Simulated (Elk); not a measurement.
**Bands of KMnF3 in the lowest magnetic state tried**

How do the spin channels of KMnF3 fill?

Program: Elk 11.2.3 (patched build). Level of theory: PBE with U = 3.30 eV, J = 0.90 eV on Mn d; all-electron APW+lo, Dirac cores, scalar-relativistic bands. Results are calculated unless marked as measured.

## 1. Set-up

It takes space group Pm-3m (No. 221, cubic). Conventional cell: a = 4.189 Å, b = 4.189 Å, c = 4.189 Å, α = 90.00°, β = 90.00°, γ = 90.00°. Nearest to K lie 12 F at 2.96 Å. Nearest to Mn lie 6 F at 2.09 Å. F has 2 Mn at 2.09 Å and 4 K at 2.96 Å nearest. Farther neighbours and most contacts between anions are not listed.

## 2. The magnetic state

Bands and densities of states are read from a converged potential, so the magnetic state comes first.

This is the lowest of the starts that converged (ferro +).

The last three numbers of an atom's line are a seed field in its sphere. It points against the wanted moment and shrinks by the factor reducebf each loop.

Input file elk.in:

```
tasks
  0

xctype
  20

rgkmax
  7.0

nempty
  12

swidth
  0.003

reducebf
  0.6

epsengy
  1e-05

maxscl
  100

lmaxi
  3

spinpol
  .true.

sppath
  './'

avec
  7.91662965389 0.00000000000 0.00000000000
  0.00000000000 7.91662965389 0.00000000000
  0.00000000000 0.00000000000 7.91662965389

atoms
  3
  'K.in'
  1
  0.5000000000 0.5000000000 0.5000000000   0.000000 0.000000 0.000000
  'Mn.in'
  1
  0.0000000000 0.0000000000 0.0000000000   0.000000 0.000000 -0.450000
  'F.in'
  3
  0.5000000000 0.0000000000 0.0000000000   0.000000 0.000000 0.000000
  0.0000000000 0.5000000000 0.0000000000   0.000000 0.000000 0.000000
  0.0000000000 0.0000000000 0.5000000000   0.000000 0.000000 0.000000

ngridk
  6 6 6

dft+u
  1 1
  2 2 0.121273 0.033074
```

Launch:

```console
> OMP_NUM_THREADS=2 elk
```

Numbers of over 12 decimals in the logs are rounded to 6 here.

The log of the run:

```text
Warning(gndstate): forces or DFT+U at lmaxo under 8 : 6
  [figures from our tests cut]: type lmaxo 8 and lmaxapw 10

--- INFO.OUT ---
┌─────────────────────────┐
│ Elk code version 11.2.3 │
└─────────────────────────┘

All units are atomic (Hartree, Bohr, etc.)

┌─────────────────────────────────────────────────┐
│ Ground-state run starting from atomic densities │
└─────────────────────────────────────────────────┘

Lattice vectors :
   7.916629654       0.000000000       0.000000000
   0.000000000       7.916629654       0.000000000
   0.000000000       0.000000000       7.916629654

Species : 1 (K)
 parameters loaded from : K.in
 name : potassium
 nuclear charge    :   -19.00000000
 electronic charge :    19.00000000
 atomic mass :    71271.84090
 muffin-tin radius :    2.400000000
 number of radial points in muffin-tin :    993
 inner part over the whole radius :   0.9891652203E-02
 number on inner part of muffin-tin    :    697
 approximate nuclear radius :   0.6514746337E-04
 number of mesh points to nuclear radius :    319
 atomic positions (lattice), magnetic fields (Cartesian) :
  1 :   0.00000000  0.00000000  0.00000000    0.00000000  0.00000000  0.00000000

Species : 2 (Mn)
 parameters loaded from : Mn.in
 name : manganese
 nuclear charge    :   -25.00000000
 electronic charge :    25.00000000
 atomic mass :    100145.9370
 muffin-tin radius :    2.131808087
 number of radial points in muffin-tin :    993
 inner part over the whole radius :   0.9991345988E-02
 number on inner part of muffin-tin    :    698
 approximate nuclear radius :   0.7074591925E-04
 number of mesh points to nuclear radius :    332
 atomic positions (lattice), magnetic fields (Cartesian) :
  1 :   0.50000000  0.50000000  0.50000000    0.00000000  0.00000000 -0.45000000

Species : 3 (F)
 parameters loaded from : F.in
 name : fluorine
 nuclear charge    :   -9.000000000
 electronic charge :    9.000000000
 atomic mass :    34631.97045
 muffin-tin radius :    1.776506740
 number of radial points in muffin-tin :    593
 inner part over the whole radius :   0.9817070410E-02
 number on inner part of muffin-tin    :    408
 approximate nuclear radius :   0.5278478738E-04
 number of mesh points to nuclear radius :    176
 atomic positions (lattice), magnetic fields (Cartesian) :
  1 :   0.00000000  0.50000000  0.50000000    0.00000000  0.00000000  0.00000000
  2 :   0.50000000  0.00000000  0.50000000    0.00000000  0.00000000  0.00000000
  3 :   0.50000000  0.50000000  0.00000000    0.00000000  0.00000000  0.00000000

Total number of atoms per unit cell :    5
Total muffin-tin volume :    168.9425637
 ratio of muffin-tin to unit cell volume :   0.3405007666

Spin treatment :
 spin-polarised
 global magnetic field (Cartesian) :    0.000000000       0.000000000       0.000000000
 collinear magnetisation in z-direction

Number of Bravais lattice symmetries :   48
Number of crystal symmetries         :   48
Crystal has inversion symmetry
Real symmetric eigensolver will be used

k-point grid :      6     6     6
k-point offset :    0.000000000       0.000000000       0.000000000
k-point set is reduced with full crystal symmetry group
Total number of k-points :       20

Muffin-tin radius times maximum |G+k| :    7.000000000
 using average radius
Maximum |G+k| for APW functions       :    3.549217602
Maximum (1/2)|G+k|²                   :    6.298472792
Maximum |G| for potential and density :    12.00000000
Constant for pseudocharge density :    7
 order of it for each species :   14  14  14
 order of it for pair densities of each species (exact exchange by exxq0 0: 14) :   14  11   7
Radial integration step length :    1

G-vector grid sizes :     32    32    32
Number of G-vectors :    14411

Maximum angular momentum used for
 APW functions            :    8
 outer part of muffin-tin :    6
 inner part of muffin-tin :    3

Number of empty states         :     60
Total number of valence states :    166
Total number of core states    :     26

Third-order local-orbitals added for an l without core states : T
Total number of local-orbitals :     64

Exchange-correlation functional :     20     0     0
 Perdew-Burke-Ernzerhof, Phys. Rev. Lett. 77, 3865 (1996)
 gradient requirement :    1
 generalised gradient approximation (GGA)

DFT+U calculation
 fully localised limit (FLL)
 see Phys. Rev. B 52, R5467 (1995)
 species : 2 (Mn), l = 2, U =   0.12127300, J =   0.03307400

Smearing type :    3
 Fermi-Dirac
Smearing width :   0.3000000000E-02
Effective electronic temperature (K) :    947.3250744

Mixing type :    3
 Broyden mixing, J. Phys. A: Math. Gen. 17, L317 (1984)

Kohn-Sham potential initialised from atomic data

┌──────────────────────────────┐
│ Self-consistent loop started │
└──────────────────────────────┘

┌─────────────────┐
│ Loop number : 1 │
└─────────────────┘

Energies :
 Fermi                       :     0.27690892479814E-01
 sum of occupied eigenvalues :     -1183.6050609745
 electron kinetic            :      2083.2201094212
 core electron kinetic       :      1849.1092413917
 Coulomb                     :     -4026.7071661185
 Coulomb potential           :     -3101.9852414714
 nuclear-nuclear             :     -332.15896609180
 electron-nuclear            :     -4296.8126473097
 Hartree                     :      602.26444728294
 Madelung                    :     -2475.7145453828
 xc potential                :     -164.62085811484
 xc effective B-field        :    -0.387932
 external B-field            :      0.000000
 exchange                    :     -114.93066085544
 correlation                 :     -2.790773
 DFT+U                       :     0.182682
 electron entropic           :    -0.10058586656499E-02
 total energy                :     -2061.0268142434
 (external B-field energy excluded from total)

Density of states at Fermi energy :    29.61561292
 (states/Hartree/unit cell)

Estimated indirect band gap :   0.8976431690E-04
 from k-point 10 to k-point 20
Estimated direct band gap   :   0.1845306580E-01
 at k-point 10

Charges :
 core                        :    26.00000000
 valence                     :    45.00000000
 interstitial                :    4.038806358
 muffin-tins (core leakage)
  species : 1 (K)
   atom 1                    :    17.51680461     ( -0.1025036624E-06)
  species : 2 (Mn)
   atom 1                    :    22.98563238     ( -0.2178036365E-06)
  species : 3 (F)
   atom 1                    :    8.819585548     ( -0.2854906027E-06)
   atom 2                    :    8.819585548     ( -0.2854906027E-06)
   atom 3                    :    8.819585548     ( -0.2854906027E-06)
 total in muffin-tins        :    66.96119364
 total calculated charge     :    70.99969873
 total charge                :    71.00000000
 error                       :   0.3012717569E-03

Moments :
 interstitial                :   0.3041814832
 muffin-tins
  species : 1 (K)
   atom 1                    :   0.1781226980E-02
  species : 2 (Mn)
   atom 1                    :    4.347729857
  species : 3 (F)
   atom 1                    :   0.7690067909E-01
   atom 2                    :   0.7690067909E-01
   atom 3                    :   0.7690067909E-01
 total in muffin-tins        :    4.580213122
 total moment                :    4.884394605

[... earlier loops left out ...]

┌──────────────────┐
│ Loop number : 20 │
└──────────────────┘

Energies :
 Fermi                       :     0.162520
 sum of occupied eigenvalues :     -1173.8965105192
 electron kinetic            :      2079.0702103541
 core electron kinetic       :      1848.8574702204
 Coulomb                     :     -4022.7036313504
 Coulomb potential           :     -3101.3171167542
 nuclear-nuclear             :     -332.15896609180
 electron-nuclear            :     -4289.3703352558
 Hartree                     :      598.82566999718
 Madelung                    :     -2472.0450729733
 xc potential                :     -151.23344553832
 xc effective B-field        :    -0.416158
 external B-field            :      0.000000
 exchange                    :     -114.41362713185
 correlation                 :     -2.787699
 DFT+U                       :     0.189962
 electron entropic           :    -0.97551826518776E-08
 total energy                :     -2060.6447853240
 (external B-field energy excluded from total)

Density of states at Fermi energy :   0.8172293551E-04
 (states/Hartree/unit cell)

Estimated indirect band gap :   0.7201402810E-01
 from k-point 20 to k-point 1
Estimated direct band gap   :   0.1378590377
 at k-point 10

Charges :
 core                        :    26.00000000
 valence                     :    45.00000000
 interstitial                :    4.398044397
 muffin-tins (core leakage)
  species : 1 (K)
   atom 1                    :    17.59088427     ( -0.1017794631E-06)
  species : 2 (Mn)
   atom 1                    :    23.05055752     ( -0.2178009719E-06)
  species : 3 (F)
   atom 1                    :    8.653504604     ( -0.2854670922E-06)
   atom 2                    :    8.653504604     ( -0.2854670922E-06)
   atom 3                    :    8.653504604     ( -0.2854670922E-06)
 total in muffin-tins        :    66.60195560
 total calculated charge     :    70.99971713
 total charge                :    71.00000000
 error                       :   0.2828695719E-03

Moments :
 interstitial                :   0.2934476137
 muffin-tins
  species : 1 (K)
   atom 1                    :   0.3608860163E-03
  species : 2 (Mn)
   atom 1                    :    4.517704066
  species : 3 (F)
   atom 1                    :   0.6280454609E-01
   atom 2                    :   0.6280454609E-01
   atom 3                    :   0.6280454609E-01
 total in muffin-tins        :    4.706478590
 total moment                :    4.999926204

┌──────────────────────────────┐
│ Self-consistent loop stopped │
└──────────────────────────────┘

Warning : forces or DFT+U at lmaxo under 8 : 6

Wrote STATE.OUT
```

The job ended after 13 min (2 threads of Intel Xeon Platinum 8488C (Sapphire Rapids), shared host; peak memory 0.21 GiB).

Spin moment in the muffin-tin sphere by atom:

```
atom  spin moment in the muffin-tin sphere (μB)
  K1                                       0.00
 Mn2                                       4.52
  F3                                       0.06
  F4                                       0.06
  F5                                       0.06
```

This step gave:

```
density of states at the Fermi level : 3.00e-6 states/eV/cell
moment between the spheres           : 0.2934 μB
magnetization                        : 5.000 μB
final state                          : ferromagnetic
```

## 3. Levels along a path and on the mesh

The potential is kept. Point names follow a standard table for this cell's lattice and can differ from other conventions. The density of states is interpolated from the levels on the mesh (so its value at the Fermi level can differ from the smeared one of the ground-state run), and the bands are solved anew along a path of special points.

elk.in, as its differences from that of step 2:

```diff
@@ -1,3 +1,7 @@
 tasks
-  0
+  10
+  20
+  15
+  33
+  73
 
@@ -45,3 +49,3 @@
   1
-  0.0000000000 0.0000000000 0.0000000000   0.000000 0.000000 -0.450000
+  0.0000000000 0.0000000000 0.0000000000   0.000000 0.000000 -0.000450
   'F.in'
@@ -58 +62,22 @@
   2 2 0.121273 0.033074
+
+wplot
+  300 60 1
+  -0.35000 0.25000
+
+plot1d
+  7 84
+  0.00000000 0.00000000 0.00000000
+  0.00000000 0.50000000 0.00000000
+  0.50000000 0.50000000 0.00000000
+  0.00000000 0.00000000 0.00000000
+  0.50000000 0.50000000 0.50000000
+  0.00000000 0.50000000 0.00000000
+  0.50000000 0.50000000 0.50000000
+
+plot3d
+  0 0 0
+  1 0 0
+  0 1 0
+  0 0 1
+  21 21 21
```

Launch:

```console
> OMP_NUM_THREADS=2 elk
```

The log of the run:

```text
┌─────────────────────────────────┐
│ Elk code version 11.2.3 started │
└─────────────────────────────────┘

Info(readinput): the functional depends on the density's gradient
 muffin-tin radial points multiplied by    2.00000
 (not where nrmtscf is given)

┌───────────────────┐
│ Current task : 10 │
└───────────────────┘
Info(checkmt): changed muffin-tin radius of species 2 (Mn) from   2.4000 to   2.1318
Info(checkmt): changed muffin-tin radius of species 3 (F) from   2.0000 to   1.7765

Info(findsymcrys): atomic basis shift (lattice) :
  0.5000000000      0.5000000000      0.5000000000
See GEOMETRY.OUT for new atomic positions

Info(writedos):
 Total density of states written to TDOS.OUT

 Partial density of states written to PDOS_Sss_Aaaaa.OUT
 for all species and atoms

 Spin-quantisation axis :    0.000000000       0.000000000       1.000000000

 Eigenvalues of a random matrix symmetrised with the site
 symmetries in the Yₗₘ basis written to ELMIREP.OUT for all
 species and atoms. Degenerate eigenvalues correspond to
 irreducible representations of each site symmetry group

 Interstitial density of states written to IDOS.OUT

 Fermi energy is at zero in plots

 DOS units are states/Hartree/unit cell

┌───────────────────┐
│ Current task : 20 │
└───────────────────┘

Info(bandstr):
 Band structure plot written to BAND.OUT

 Fermi energy is at zero in plot

 Vertex location lines written to BANDLINES.OUT

┌───────────────────┐
│ Current task : 15 │
└───────────────────┘

Info(writelsj):
 muffin-tin L, S and J expectation values written to LSJ.OUT

┌───────────────────┐
│ Current task : 33 │
└───────────────────┘

Info(rhoplot): 3D density plot written to RHO3D.OUT

┌───────────────────┐
│ Current task : 73 │
└───────────────────┘

Info(vecplot):
 3D magnetisation density written to MAG3D.OUT

┌──────────────────┐
│ Elk code stopped │
└──────────────────┘
```

It took 3.5 min on 2 threads; peak memory 0.34 GiB; 6.6 min of CPU time.

Electronic bands along the path, in eV, zero at the Fermi level; # counts the bands kept:

```
          point  up #12  up #13  up #14  up #15  down #10  down #11  down #12  down #13
              Γ   -4.00   -3.47   -3.47    0.86      1.43      2.12      2.12      2.12
0.55 of the way   -3.58   -3.47   -2.67    2.02      2.17      2.40      2.42      2.42
              X   -3.32   -3.32   -2.28    3.83      2.22      2.66      2.67      3.01
0.45 of the way   -3.21   -3.11   -1.79    4.16      2.40      2.66      2.81      3.07
              M   -3.05   -2.97   -1.10    4.96      2.65      2.65      3.00      3.09
        halfway   -3.43   -3.14   -2.21    2.61      2.39      2.42      2.60      2.86
              Γ   -4.00   -3.47   -3.47    0.86      1.43      2.12      2.12      2.12
        halfway   -3.40   -2.23   -2.22    3.17      2.60      2.61      2.61      3.66
              R   -3.02   -1.10   -1.10    4.87      3.05      3.06      3.06      4.56
        halfway   -3.18   -2.23   -1.57    4.44      2.61      2.81      2.87      3.66
              X   -3.32   -3.32   -2.28    3.83      2.22      2.66      2.67      3.01
0.47 of the way   -3.19   -2.35   -1.63    4.39      2.57      2.79      2.84      3.59
              R   -3.02   -1.10   -1.10    4.87      3.05      3.06      3.06      4.56
```

The density of states has structure finer than the step of the table below, so its rows give means over 0.5 eV, whole bins alone (the curve runs from -9.52 to 6.75 eV). Peaks (eV: height): up -7.35: 4.15, -6.48: 2.86, -5.82: 6.84, -3.32: 6.81; down -6.91: 9.36, -6.04: 4.41, -5.61: 7.93, 2.67: 6.48; K1 p up -6.75: 0.0258, -5.88: 0.0316, 5.44: 0.0319, 6.10: 0.0375; K1 p down -6.86: 0.0259, -6.37: 0.0293, 5.71: 0.0462, 6.31: 0.0336; Mn2 d up -3.32: 5.41.

The density of states by energy, zero at the Fermi level; means over each step; 7 of 8 lines; values in states/eV/cell:

```
energy (eV)       up     down  K1 p up  K1 p down  Mn2 d up  Mn2 d down  F3 p up
       -9.0   0.0482        0        0          0    7.1e-4           0   0.0105
       -8.5     1.27   0.0613   5.5e-4          0     0.106      9.3e-5    0.274
       -8.0     1.76    0.917  0.00209     8.6e-5     0.338      0.0113    0.367
       -7.5     3.09    0.996   0.0102    0.00173     0.292      0.0190    0.716
       -7.0     2.24     4.65   0.0222     0.0164     0.231       0.174    0.487
       -6.5     2.68     2.42   0.0193     0.0248     0.285      0.0423    0.614
       -6.0     3.80     3.70   0.0180     0.0217     0.118      0.0353     1.00
       -5.5     3.09     5.01  0.00405     0.0114    0.0223      0.0144    0.879
       -5.0   0.0224    0.247        0     4.2e-5    1.0e-5      3.4e-5  0.00685
       -4.5        0        0        0          0         0           0        0
       -4.0    0.586        0   2.4e-5          0     0.498           0   0.0111
       -3.5     4.11        0   9.3e-4          0      3.30           0    0.171
       -3.0     2.61        0   8.9e-4          0      2.11           0    0.108
       -2.5    0.822        0   1.3e-4          0     0.633           0   0.0408
       -2.0    0.875        0   2.7e-4          0     0.631           0   0.0595
       -1.5    0.875        0   1.0e-4          0     0.605           0   0.0801
       -1.0    0.121        0        0          0    0.0821           0   0.0115
       -0.5        0        0        0          0         0           0        0
        0.0        0        0        0          0         0           0        0
        0.5        0        0        0          0         0           0        0
        1.0  0.00894        0   2.7e-5          0         0           0   7.0e-5
        1.5   0.0744  0.00691   5.3e-4     1.9e-5    1.0e-4      6.6e-5  0.00123
        2.0    0.117    0.366  0.00132     9.6e-4    3.3e-4       0.201  0.00289
        2.5    0.178     4.22  0.00271    0.00367    9.1e-4        3.32  0.00576
        3.0    0.251     2.95  0.00497    0.00809   0.00186        2.21  0.00955
        3.5    0.355     1.60  0.00882    0.00635   0.00365        1.15   0.0150
        4.0    0.464     1.37   0.0120    0.00619   0.00515       0.879   0.0208
        4.5    0.588    0.787  0.00963    0.00743   0.00450       0.322   0.0257
        5.0    0.666    0.461  0.00904    0.00881   0.00251      0.0292   0.0231
        5.5     1.65     1.70   0.0239     0.0344   0.00663       0.167   0.0484
        6.0     1.28     1.62   0.0256     0.0268   0.00410      0.0763   0.0345
```

## 4. Results

| Item | Value |
| --- | --- |
| state | ferromagnetic |
| largest moment | 4.52 μB |

In words: Right at the Fermi level (the table gives means over its steps) the density of states is 0 states/eV a cell for spin up and 0 for spin down: a gap in both channels. Within the window shown, the centres of the Mn2 d states of the two spins lie 6.4 eV apart, a rough measure of the splitting of the spins, to which the U adds. The state is the lowest of the starts that converged; no opposed start was among them. These are Kohn–Sham levels without spin–orbit coupling. With a GGA and lmaxo under 10 this build's totals carry angular errors that reach some ten meV an atom in oxides, so smaller differences are in doubt.

[Logs and program files are shortened in this print: banners, set-up blocks, solver, clock and traceback lines can be left out without a mark of their own.]

[Logs are printed without paths, hosts, clocks, repeated set-up lines and the standing remarks that a program may print on its own settings, such as how far it seeks lower states.]

[Hosts, paths, dates, database ids (printed as entryN), source tags and the programs' standing remarks are cut or masked in the printed files.]

[Where a cell is said to come from a database of computed structures, the database is the Materials Project.]
